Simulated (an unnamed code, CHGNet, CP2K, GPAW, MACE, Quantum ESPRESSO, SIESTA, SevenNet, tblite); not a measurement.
## Finding the fault: GPAW, Cu3Au-type ZrHg3, size series (32 atoms)

Program: GPAW 26.7.0, a calculation on a cell of 8 Zr and 24 Hg, 20.8 Å³ an atom.

Contents of run.py:

```python
import numpy as np
from ase.io import read
from gpaw import GPAW, FermiDirac

atoms = read("structure.xyz")
atoms.calc = GPAW(
    mode="lcao",
    basis="dzp",
    h=0.2,
    xc="PBE",
    kpts={"size": (1, 1, 1), "gamma": True},
    occupations=FermiDirac(0.05),
    maxiter=6,
    symmetry={"point_group": False},
    txt="gpaw.txt",
)
energy = atoms.get_potential_energy(force_consistent=True)
forces = atoms.get_forces()
print(f"energy {energy:.6f} eV")
print("forces (eV/A)")
for i, (a, f) in enumerate(zip(atoms, forces)):
    print(f"{i:4d} {a.symbol:2s} {f[0]:10.5f} {f[1]:10.5f} {f[2]:10.5f}")
print(f"Fermi level {atoms.calc.get_fermi_level():.4f} eV")
for k in range(len(atoms.calc.get_ibz_k_points())):
    for s in range(atoms.calc.get_number_of_spins()):
        e = atoms.calc.get_eigenvalues(kpt=k, spin=s)
        n = np.searchsorted(e, atoms.calc.get_fermi_level())
        print(f"k {k} spin {s} levels about the Fermi level:", np.round(e[max(n - 6, 0):n], 4).tolist(), "|", np.round(e[n:n + 6], 4).tolist())
```

Contents of structure.xyz:

```xyz
32
Lattice="8.73040 0.00000 0.00000 0.00000 8.73040 0.00000 0.00000 0.00000 8.73040" Properties=species:S:1:pos:R:3 pbc="T T T"
Zr 8.70430 8.68378 8.71154
Hg 8.68116 2.17937 2.24869
Hg 2.19683 0.02916 2.20879
Hg 2.22922 2.18373 0.00995
Zr 0.03213 0.03667 4.38563
Hg 0.02104 2.15344 6.51524
Hg 2.15353 0.01729 6.52746
Hg 2.23332 2.14419 4.27999
Zr 8.66309 4.35987 8.70307
Hg 8.72787 6.47481 2.21953
[... 18 atom lines left out ...]
Zr 4.37716 4.37000 4.39052
Hg 4.33115 6.56779 6.55505
Hg 6.49655 4.36546 6.55138
Hg 6.57338 6.58429 4.30653
```

Started as:

```sh
$ OMP_NUM_THREADS=1 python run.py > output.txt
```

The log of the run:

```text
gpaw.KohnShamConvergenceError
```

gpaw.txt:

```text
Input parameters:
  mode=LCAO(),
  basis={'default': 'dzp'},
  h=0.2,
  kpts=MonkhorstPack(size=(1, 1, 1), gamma=True),
  maxiter=6,
  occupations=Occupations(name='fermi-dirac', width=0.05, fixmagmom=False),
  symmetry=Symmetry(point_group=False),
  xc=XC(name='PBE')
Unit cell  # Å
| periodic |        x |        y |        z |  lengths |    angles |
|----------|----------|----------|----------|----------|-----------|
|      yes | 8.730400 | 0.000000 | 0.000000 | 8.730400 | 90.000000 |
|      yes | 0.000000 | 8.730400 | 0.000000 | 8.730400 | 90.000000 |
|      yes | 0.000000 | 0.000000 | 8.730400 | 8.730400 | 90.000000 |
Number of symmetries: 1
Symmetry operations  # r_c * U_cc + t_c -> r_c
|   | kind |            matrix            |
|---|------|------------------------------|
| 0 |  E   |  1, 0, 0,  0, 1, 0,  0, 0, 1 |
BZ-sampling:
  Number of BZ points: 1
  Number of IBZ points: 1
  Monkhorst-Pack size: [1, 1, 1]
  Monkhorst-Pack shift: [0, 0, 0]
K-points  # in reciprocal-cell coordinates
|   |                                coordinates |     weight |
|---|--------------------------------------------|------------|
| 0 | (  0.00000000,   0.00000000,   0.00000000) | 1.00000000 |
basis functions: 880
Spin-components: 1 (collinear spins)
Bands:           321
Projectors:      192
Spin-degeneracy: 2
Datatype:        <class 'float'>
Parallelization:
  kpt:    1
  domain: 1
  band:   1
Density:
  Valence electrons: 528.0
  Components: 1
  Grid points: [44 44 44]
  Charge: 0.0  # |e|
Potential:
  Grid points: [44 44 44]
species:
  Zr:
    name:    Zirconium
    Z:       40.0
    valence: 12
    core:    28
    LCAO basis set for Zr:
      Name: dzp
      Number of radial functions: 11
      Number of spherical harmonics: 29
        l=0, rc=3.8594 Bohr: 4s-sz confined orbital
        l=0, rc=10.2031 Bohr: 5s-sz confined orbital
        l=1, rc=4.4531 Bohr: 4p-sz confined orbital
        l=1, rc=13.3594 Bohr: 5p-sz confined orbital
        l=2, rc=7.9062 Bohr: 4d-sz confined orbital
        l=0, rc=2.2969 Bohr: 4s-dz split-valence wave
        l=0, rc=6.2344 Bohr: 5s-dz split-valence wave
        l=1, rc=2.7344 Bohr: 4p-dz split-valence wave
        l=1, rc=8.3594 Bohr: 5p-dz split-valence wave
        l=2, rc=4.6250 Bohr: 4d-dz split-valence wave
        l=1, rc=10.2031 Bohr: p-type Gaussian polarization
      Number of RI-basis functions 0
  Hg:
    name:    Mercury
    Z:       80.0
    valence: 18
    core:    62
    LCAO basis set for Hg:
      Name: dzp
      Number of radial functions: 9
      Number of spherical harmonics: 27
        l=0, rc=7.9688 Bohr: 6s-sz confined orbital
        l=1, rc=3.3594 Bohr: 5p-sz confined orbital
        l=1, rc=12.7031 Bohr: 6p-sz confined orbital
        l=2, rc=5.3594 Bohr: 5d-sz confined orbital
        l=0, rc=4.6406 Bohr: 6s-dz split-valence wave
        l=1, rc=2.2656 Bohr: 5p-dz split-valence wave
        l=1, rc=7.7500 Bohr: 6p-dz split-valence wave
        l=2, rc=3.2656 Bohr: 5d-dz split-valence wave
        l=1, rc=7.9688 Bohr: p-type Gaussian polarization
      Number of RI-basis functions 0
Reference energy: -13578887.259341  # eV
eigensolver:
density mixing:
  MSR1-Mixer
occupation numbers:
  Fermi-Dirac:
    width: 0.0500  # eV
FastPoissonSolver using
    Stencil: 6*3+1=19 point O(h^6) finite-difference Laplacian
xc functional:
  name: PBE with 2 nearest neighbor stencil
interpolation: tri-quintic # 5. degree polynomial
Initialization done in: 12.435 s
convergence criteria:
- Maximum [total energy] change in last 3 cyles: 0.0005 eV / valence electron
- Maximum integral of absolute [dens]ity change: 0.0001 electrons / valence electron
- Maximum integral of absolute [eigenst]ate change: 4e-08 eV^2 / valence electron
maximum number of iterations: 6
SCF iterations
|iter     |      energy | eigst |  dens |
|---------|-------------|-------|-------|
|iter:   1|  -74.494477 |      c|       |
|iter:   2|  -69.224258 |      c| -1.20 |
|iter:   3|  -58.152544 |      c| -1.27 |
|iter:   4|  -63.013237 |      c| -1.65 |
|iter:   5|  -58.098268 |      c| -1.55 |
|iter:   6|  -57.310935 |      c| -1.78 |
timing:  # [seconds]
```

The job ended after 2.4 min (1 thread of Arm Neoverse V1, shared host; peak memory 1.2 GiB).

Banners, paths, timers and routine set-up lines are dropped from the logs unmarked, and long logs keep their key lines alone; longer cuts are marked.

**Question.** What is wrong with this input?

Too few SCF iterations: iteration limit 6.

The run ended unconverged.

[Also dropped from logs without a mark: logging warnings of Python, and SIESTA's first energy breakdown and zero terms.]

[Logs are printed without paths, hosts, clocks, repeated set-up lines and the standing remarks that a program may print on its own settings, such as how far it seeks lower states.]

[Hosts, paths, dates, database ids (printed as entryN), source tags and the programs' standing remarks are cut or masked in the printed files.]

[This study's Quantum ESPRESSO runs used version 7.5.]
